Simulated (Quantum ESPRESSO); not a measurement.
## ZrFe2: energy over the lowest, no spin polarisation against volume, fitted and tested on a withheld row

System: ZrFe2, 2 Zr and 4 Fe in the cell, space group Fd-3m. From the study “ZrFe2: magnetism against volume”.

Method: PBE; plane waves with GBRV 1.5 PBE potentials (Quantum ESPRESSO 7.5). Settings shared by all rows: cutoff 544.23 eV, 8×8×8 k-mesh, fermi-dirac occupations, smearing width 0.05 eV.

Results; the value marked ? is withheld:

| volume (factor) | energy over the lowest, no spin polarisation (meV an atom) |
| --- | --- |
| 0.92 | 121.6 |
| 0.96 | ? |
| 1 | 165.6 |
| 1.04 | 221.7 |
| 1.08 | 294.5 |

Q: Choose a law, fit it, and give the withheld energy over the lowest, no spin polarisation (volume = 0.96 factor).

**Law.** Energy against volume follows the Birch–Murnaghan form, which is a polynomial in the Eulerian strain: second order (which fixes B′ at 4), a parabola in t = (V/1)^(−2/3) − 1. In symbols, E = c0 + c1 t + c2 t², with energy over the lowest, no spin polarisation in meV an atom.

**Fit.** Least squares on 4 rows gives c0 = 165.651, c1 = -1734.05 and c2 = 16852.

| volume (factor) | t | computed | fit | computed − fit |
| --- | --- | --- | --- | --- |
| 0.92 | 0.057162 | 121.6 | 121.59 | 0.01 |
| 1 | 0 | 165.6 | 165.65 | -0.05 |
| 1.04 | -0.025808 | 221.7 | 221.63 | 0.07 |
| 1.08 | -0.050013 | 294.5 | 294.53 | -0.03 |

The slope vanishes at t = 0.05145, so the minimum lies at V = 1 × (1 + t)^(−3/2) = 0.9275. That is the minimum of this magnetic state alone.

**Prediction.** At volume = 0.96 factor, t = 0.027588, so the law predicts 130.64 meV an atom. The computed value is 130.5 meV an atom, 0.14 below the prediction. The row lies between fitted rows, so this is an interpolation.

Measured cost of this study's runs, whether or not they are used above (Quantum ESPRESSO's pw.x, SCF, ZrFe2, 6 atoms, k-mesh 8×8×8, cutoff 544.2 eV), all on 2 MPI ranks of AMD EPYC 9R45 (Zen 5), shared host:

| level | runs | wall time |
| --- | --- | --- |
| PBE, spin-polarised | 10 | 51 s to 4.8 min each |
| PBE | 5 | 25 to 33 s each |

[Hosts, paths, dates, database ids (printed as entryN), source tags and the programs' standing remarks are cut or masked in the printed files.]

[Where a cell is said to come from a database of computed structures, the database is the Materials Project.]
